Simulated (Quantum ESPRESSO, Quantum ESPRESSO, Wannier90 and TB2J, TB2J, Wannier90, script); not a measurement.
**MnSe: a test of exchange couplings that could not be completed**

Aim: exchange couplings of MnSe from a Wannier model, and a test of them on the energies of other orders.

Program: Quantum ESPRESSO, Wannier90 and TB2J. Level of theory: PBE with U = 4 eV on Mn, plane waves, collinear spins. Results are calculated unless marked as measured.

## (1) Starting point

It takes space group P6_3/mmc (No. 194, hexagonal). The conventional cell has a = 3.859 Å, b = 3.859 Å, c = 5.972 Å, α = 90.00°, β = 90.00°, γ = 120.00°. Nearest to Mn lie 6 Se at 2.68 Å and 2 Mn at 2.99 Å. Nearest to Se lie 6 Mn at 2.68 Å. Farther neighbours and most contacts between anions are not listed.

The cell is taken from the Materials Project. The cell comes from a database of computed structures and need not be a phase that has been made.

## (2) Self-consistent run

Isotropic couplings come from the two spin channels of a collinear state, so this run has no spin–orbit coupling. It also sets the energy scale for the windows.

Starting order: parallel moments.

scf.in reads:

```
&control
  calculation = 'scf', prefix = 'w', outdir = './tmp', pseudo_dir = './pseudo'
/
&system
  ibrav = 0, nat = 4, ntyp = 2
  ecutwfc = 86
  occupations = 'smearing', smearing = 'fd', degauss = 0.003675
  nbnd = 41
  nspin = 2
  starting_magnetization(1) = 0.450
/
&electrons
  conv_thr = 1e-09, mixing_beta = 0.1, mixing_mode = 'plain', electron_maxstep = 100
/
CELL_PARAMETERS angstrom
 3.85936980 0.00000000 0.00000000
 -1.92968490 3.34231229 0.00000000
 0.00000000 0.00000000 5.97241100
ATOMIC_SPECIES
 Mn 1.0 Mn.upf
 Se 1.0 Se.upf
ATOMIC_POSITIONS crystal
 Mn 0.00000000 0.00000000 0.00000000
 Mn 0.00000000 0.00000000 0.50000000
 Se 0.66666667 0.33333333 0.25000000
 Se 0.33333333 0.66666667 0.75000000
K_POINTS automatic
 5 5 3 0 0 0
HUBBARD ortho-atomic
 U Mn-3d 4.0
```

Started as:

```sh
$ OMP_NUM_THREADS=1 mpirun -n 4 pw.x -nk 4 -in scf.in > scf.out
```

Numbers of over 12 decimals in the logs are rounded to 6 here.

Output:

```text
[excerpt: banner, timings and solver notes left out]
Program PWSCF v.7.5 starts
     bravais-lattice index     =            0
     lattice parameter (alat)  =       7.2932  a.u.
     unit-cell volume          =     519.8879 (a.u.)^3
     number of atoms/cell      =            4
     number of atomic types    =            2
     number of electrons       =        62.00
     number of Kohn-Sham states=           41
     kinetic-energy cutoff     =      86.0000  Ry
     charge density cutoff     =     344.0000  Ry
     scf convergence threshold =      1.0E-09
     mixing beta               =       0.1000
     number of iterations used =            8  plain     mixing
     Exchange-correlation= PBE
                           (   1   4   3   4   0   0   0)
     Hubbard projectors: ortho-atomic
     Hubbard parameters of DFT+U (Dudarev formulation) in eV:
     U(Mn-3d) =  4.0000
     Internal variables: lda_plus_u =T, lda_plus_u_kind = 0
     Internal variables: orbital_resolved =F, hub_pot_fix =F, apply_U = F
     celldm(1)=   7.293152  celldm(2)=   0.000000  celldm(3)=   0.000000
     celldm(4)=   0.000000  celldm(5)=   0.000000  celldm(6)=   0.000000
     crystal axes: (cart. coord. in units of alat)
               a(1) = (   1.000000   0.000000   0.000000 )
               a(2) = (  -0.500000   0.866025   0.000000 )
               a(3) = (   0.000000   0.000000   1.547509 )
     reciprocal axes: (cart. coord. in units 2 pi/alat)
               b(1) = (  1.000000  0.577350 -0.000000 )
               b(2) = (  0.000000  1.154701  0.000000 )
               b(3) = (  0.000000 -0.000000  0.646200 )
     PseudoPot. # 1 for Mn read from file:
     ./pseudo/Mn.upf
     Pseudo is Norm-conserving + core correction, Zval = 15.0
     Generated using ONCVPSP code by D. R. Hamann
     PseudoPot. # 2 for Se read from file:
     ./pseudo/Se.upf
     Pseudo is Norm-conserving + core correction, Zval = 16.0
     Generated using ONCVPSP code by D. R. Hamann
     atomic species   valence    mass     pseudopotential
     Mn               15.00     1.00000     Mn( 1.00)
     Se               16.00     1.00000     Se( 1.00)
     Starting magnetic structure
     atomic species   magnetization
     Mn              0.450
     Se              0.000
     24 Sym. Ops., with inversion, found (12 have fractional translation)
[... cut ...]
   -34.2986 -34.2959  -1.1581  -0.7790   6.9928   7.1094   8.6033   8.8788
     9.1739   9.9337  13.8906  14.0055  14.3982  14.5905  14.9614  15.0234
    15.0488  15.1754  15.4816  15.8097  17.2070  17.4782  18.4951  18.9268
    19.8982
          k = 0.2000 0.5774 0.0000 (  7000 PWs)   bands (ev):
   -65.6849 -65.6800 -35.4016 -35.4005 -35.4003 -35.4001 -35.3826 -35.3818
   -35.3809 -35.3807 -35.3673 -35.3672 -34.3680 -34.3054 -34.3030 -34.3027
   -34.2976 -34.2948  -0.8418  -0.6369   6.3359   7.7270   8.1351   8.4557
     8.8913   8.9945  13.6075  14.2312  14.6187  14.6354  14.6851  14.9754
    15.1845  15.3367  15.3612  15.6739  16.6836  18.4216  18.5819  19.7868
    20.7479
          k = 0.2000 0.5774 0.2154 (  7004 PWs)   bands (ev):
   -65.6840 -65.6816 -35.4013 -35.4006 -35.4004 -35.4002 -35.3821 -35.3817
   -35.3811 -35.3811 -35.3673 -35.3672 -34.3514 -34.3188 -34.3035 -34.3010
   -34.2995 -34.2968  -0.7822  -0.6790   6.4655   6.9972   7.8630   8.4148
     9.3897   9.6671  13.8774  14.3120  14.5287  14.6592  14.8654  14.9280
    15.2404  15.3415  15.6124  15.7966  16.7705  17.5071  17.9557  19.1799
    19.6627
     the Fermi energy is    12.4641 ev
!    total energy              =    -920.60525017 Ry
     estimated scf accuracy    <          1.1E-10 Ry
     smearing contrib. (-TS)   =      -0.00001822 Ry
     internal energy E=F+TS    =    -920.60523195 Ry
     The total energy is F=E-TS. E is the sum of the following terms:
     one-electron contribution =    -472.19038129 Ry
     hartree contribution      =     257.30391048 Ry
     xc contribution           =    -170.62499355 Ry
     ewald contribution        =    -535.18089862 Ry
     Hubbard energy            =       0.08713103 Ry
     total magnetization       =    10.00 Bohr mag/cell
     absolute magnetization    =    10.00 Bohr mag/cell
     convergence has been achieved in  17 iterations
     XML data file, charge density, pseudopotentials, collected wavefunctions
     Called by init_run:
     Called by electrons:
     Called by c_bands:
     Called by *egterg:
     Called by h_psi:
                                        0.00s GPU  (     338 calls)
     General routines
     Parallel routines
     Hubbard U routines
=------------------------------------------------------------------------------=
   JOB DONE.
=------------------------------------------------------------------------------=
=------------------------------------------------------------------------------=
   JOB DONE.
=------------------------------------------------------------------------------=
```

Wall time 34 s (4 MPI ranks of Intel Xeon Platinum 8375C at 2.90GHz (Ice Lake), shared host).

Read from the output:

```
Fermi energy           : 12.46 eV
magnetization          : 10 μB
absolute magnetization : 10 μB
```

Spin moment in the sphere by atom:

```
atom  spin moment in the sphere (μB)
 Mn1                            4.52
 Mn2                            4.52
 Se3                            0.12
 Se4                            0.12
```

The run ends ferromagnetic, in the typed pattern.

## (3) States on the Wannier mesh

This interface needs every point of a uniform mesh, without symmetry, and many empty states for the outer window.

nscf.in reads:

```
&control
  calculation = 'nscf', prefix = 'w', outdir = './tmp', pseudo_dir = './pseudo', verbosity = 'low'
/
&system
  ibrav = 0, nat = 4, ntyp = 2
  ecutwfc = 86
  occupations = 'smearing', smearing = 'fd', degauss = 0.003675
  nbnd = 50
  nspin = 2
  starting_magnetization(1) = 0.450
  nosym = .true., noinv = .true.
/
&electrons
  conv_thr = 1e-09, mixing_beta = 0.1, mixing_mode = 'plain', electron_maxstep = 100, diago_full_acc = .true.
/
CELL_PARAMETERS angstrom
 3.85936980 0.00000000 0.00000000
 -1.92968490 3.34231229 0.00000000
 0.00000000 0.00000000 5.97241100
ATOMIC_SPECIES
 Mn 1.0 Mn.upf
 Se 1.0 Se.upf
ATOMIC_POSITIONS crystal
 Mn 0.00000000 0.00000000 0.00000000
 Mn 0.00000000 0.00000000 0.50000000
 Se 0.66666667 0.33333333 0.25000000
 Se 0.33333333 0.66666667 0.75000000
K_POINTS crystal
48
 0.0000000000 0.0000000000 0.0000000000 0.02083333
 0.0000000000 0.0000000000 0.3333333333 0.02083333
 0.0000000000 0.0000000000 0.6666666667 0.02083333
 ... (the rest of the uniform mesh)
HUBBARD ortho-atomic
 U Mn-3d 4.0
```

Started as:

```sh
$ OMP_NUM_THREADS=1 mpirun -n 4 pw.x -nk 4 -in nscf.in > nscf.out
```

Output:

```text
[excerpt: banner, timings and solver notes left out]
[banner, memory and clock lines left out]
     bravais-lattice index     =            0
     lattice parameter (alat)  =       7.2932  a.u.
     unit-cell volume          =     519.8879 (a.u.)^3
     number of atoms/cell      =            4
     number of atomic types    =            2
     number of electrons       =        62.00
     number of Kohn-Sham states=           50
     kinetic-energy cutoff     =      86.0000  Ry
     charge density cutoff     =     344.0000  Ry
[...]
-35.3812 -35.3810 -35.3674 -35.3673 -34.3516 -34.3190 -34.3031 -34.3009
   -34.2992 -34.2968  -0.9130  -0.6862   6.7522   6.9616   8.0262   8.4696
     9.2421   9.7943  14.0237  14.0996  14.4781  14.6400  14.9339  14.9927
    15.1721  15.2339  15.6043  15.9581  17.0635  17.2759  18.6614  18.7405
    19.8518  20.2972  21.2627  21.8447  23.5941  24.8946  26.2663  26.6460
    27.2725  27.3598
     the Fermi energy is    12.4331 ev
     (compare with:    12.4641 eV, computed in scf)
     XML data file, pseudopotentials, collected wavefunctions
                                        0.00s GPU  (     875 calls)
     Hubbard U routines
     Hubbard U routines
```

Wall time 73 s (4 MPI ranks); 4.9 min of CPU time.

## (4) The interface to Wannier90, spin up

Overlaps and projections are written for Wannier90; the same call with spin_component = 'down' serves the other channel.

pw2wan.in reads:

```
&inputpp
  outdir = './tmp', prefix = 'w', seedname = 'w_up'
  write_mmn = .true., write_amn = .true., spin_component = 'up'
/
```

Started as:

```sh
$ OMP_NUM_THREADS=1 mpirun -n 4 pw2wannier90.x -in pw2wan.in > pw2wannier90_up.out
```

Output:

```text
[excerpt: banner, timings and solver notes left out]
[banner, memory and clock lines left out]
     Reading nscf_save data
     ./tmp/w.save/
     IMPORTANT: XC functional enforced from input :
     Exchange-correlation= PBE
                           (   1   4   3   4   0   0   0)
     Any further DFT definition will be discarded
     Please, verify this is what you really want
     Reading collected, re-writing distributed wavefunctions
      Spin CASE ( up )
  Wannier mode is: standalone
  -----------------
  *** Reading nnkp
  -----------------
[...]
[... cut ...]
   -0.000005    0.577353    1.160632  1  2  1    1.000000
   -0.000005    0.577353    1.160632  1  3  1    1.000000
  Reading data about k-point neighbours
  All neighbours are found
  Opening pp-files
  *** Compute  A projections
  Number of local k points =       96
  AMN calculated
  ---------------
  *** Compute  M
  ---------------
  Number of local k points =       96
  MMN calculated
  *** Orbital terms are not computed
  *** SHC terms are not computed
  ----------------
  *** Write bands
  ----------------
  *** Plot info is not printed
  *** Parity info is not printed
  ------------
  *** Stop pp
  ------------
     Internal routines:
     Internal routines:
```

The job ended after 16 s (4 MPI ranks).

## (5) Wannier90, spin up

The subspace is chosen for smoothness across the zone with the frozen states kept; with no localisation steps the functions are the projections of the trial orbitals on that subspace.

w_up.win reads:

```
num_wann = 20
num_bands = 32
exclude_bands = 1-18
dis_win_max = 22.67
dis_froz_max = 14.46
dis_num_iter = 100
dis_conv_tol = 1e-7
dis_mix_ratio = 0.8
num_iter = 0
conv_tol = 1e-6
conv_window = 4
num_print_cycles = 50
guiding_centres = true
write_hr = true
write_xyz = true
begin projections
f=0.000000,0.000000,0.000000:s;d
f=0.000000,0.000000,0.500000:s;d
f=0.666667,0.333333,0.250000:s;p
f=0.333333,0.666667,0.750000:s;p
end projections
begin unit_cell_cart
ang
 3.85936980 0.00000000 0.00000000
 -1.92968490 3.34231229 0.00000000
 0.00000000 0.00000000 5.97241100
end unit_cell_cart
begin atoms_frac
Mn 0.00000000 0.00000000 0.00000000
Mn 0.00000000 0.00000000 0.50000000
Se 0.66666667 0.33333333 0.25000000
Se 0.33333333 0.66666667 0.75000000
end atoms_frac
mp_grid = 4 4 3
begin kpoints
 0.0000000000 0.0000000000 0.0000000000
 0.0000000000 0.0000000000 0.3333333333
 0.0000000000 0.0000000000 0.6666666667
 ... (the rest of the uniform mesh)
end kpoints
```

Started as:

```sh
$ OMP_NUM_THREADS=1 mpirun -n 4 wannier90.x w_up > wannier90_up.out
```

Output:

```text
[excerpt: banners, tables of k-points and intermediate centres left out]
                                    SYSTEM
                                    ------
                              Lattice Vectors (Ang)
                    a_1     3.859370   0.000000   0.000000
                    a_2    -1.929685   3.342312   0.000000
                    a_3     0.000000   0.000000   5.972411
                   Unit Cell Volume:      77.03944  (Ang^3)
                        Reciprocal-Space Vectors (Ang^-1)
                    b_1     1.628034   0.939946  -0.000000
[...]
 All done: wannier90 exiting
```

This step gave:

```
gauge-invariant spread : 22.07 Å²
diagonal spread        : 0.1942 Å²
off-diagonal spread    : 7.335 Å²
total spread           : 29.60 Å²
```

Interpolated by postw90 (geninterp) along a path through the zone, the model misses the run's bands near the Fermi energy by 123 meV r.m.s. (558 meV at most).

## (6) Wannier90, spin down

w_dn.win is the same file as w_up.win; the overlaps are those of the other spin channel.

Started as:

```sh
$ OMP_NUM_THREADS=1 mpirun -n 4 wannier90.x w_dn > wannier90_dn.out
```

Output:

```text
[excerpt: banners, tables of k-points and intermediate centres left out]
                                    SYSTEM
                                    ------
                              Lattice Vectors (Ang)
                    a_1     3.859370   0.000000   0.000000
                    a_2    -1.929685   3.342312   0.000000
                    a_3     0.000000   0.000000   5.972411
                   Unit Cell Volume:      77.03944  (Ang^3)
                        Reciprocal-Space Vectors (Ang^-1)
                    b_1     1.628034   0.939946  -0.000000
[...]
 All done: wannier90 exiting
```

Read from the output:

* gauge-invariant spread: 24.33 Å²
* diagonal spread: 0.2523 Å²
* off-diagonal spread: 7.774 Å²
* total spread: 32.36 Å²

Interpolated by postw90 (geninterp) along a path through the zone, the model misses the run's bands near the Fermi energy by 41 meV r.m.s. (243 meV at most).

## (7) Couplings by TB2J

Started as:

```sh
$ OMP_NUM_THREADS=1 wann2J.py --posfile POSCAR --efermi 12.4641 --kmesh 7 7 5 --elements Mn --prefix_up w_up --prefix_down w_dn --emin -16.1 --nz 60 --rcut 8 --np 1 --output_path TB2J_results > tb2j.out
```

Output:

```text
TB2J version 0.9.22
Copyright (C) 2018-2026  TB2J group.
This software is distributed with the 2-Clause BSD License, without any warranty. For more details, see the LICENSE file delivered with this software.
Reading atomic structure from file ./POSCAR.
Reading Wannier90 hamiltonian: spin up.
Reading Wannier90 hamiltonian: spin down.
Starting to calculate exchange.
Using CPU for calculation.
starting to prepare eigenvalues and eigenvectors for 245 k-points...
Finished preparing eigenvalues and eigenvectors.
starting to prepare eigenvalues and eigenvectors for 245 k-points...
Finished preparing eigenvalues and eigenvectors.
A gap is found at -15.394468, set emin to it.
Green's function Calculation started.
All calculation finished. The results are in TB2J_results directory.
```

The first shells as TB2J gives them (meV; mean, least and largest), not tested:

```
 pair  distance (Å)  pairs     mean    least  largest
Mn-Mn         2.986      4    -13.0    -13.0    -13.0
Mn-Mn         3.859     12   -0.538   -0.569   -0.518
Mn-Mn         4.880     24    -1.89    -1.91    -1.87
Mn-Mn         5.972      4   0.0523   0.0469   0.0578
Mn-Mn         6.685     12  -0.0308  -0.0336  -0.0283
```

(Part 1 of 2 ends here.)

[Logs and program files are shortened in this print: banners, set-up blocks, solver, clock and traceback lines can be left out without a mark of their own.]

[Logs are printed without paths, hosts, clocks, repeated set-up lines and the standing remarks that a program may print on its own settings, such as how far it seeks lower states.]

[Hosts, paths, dates, database ids (printed as entryN), source tags and the programs' standing remarks are cut or masked in the printed files.]

[Where a cell is said to come from a database of computed structures, the database is the Materials Project.]

[Lattice constants of own cells that a recipe calls measured were typed without a cited source.]
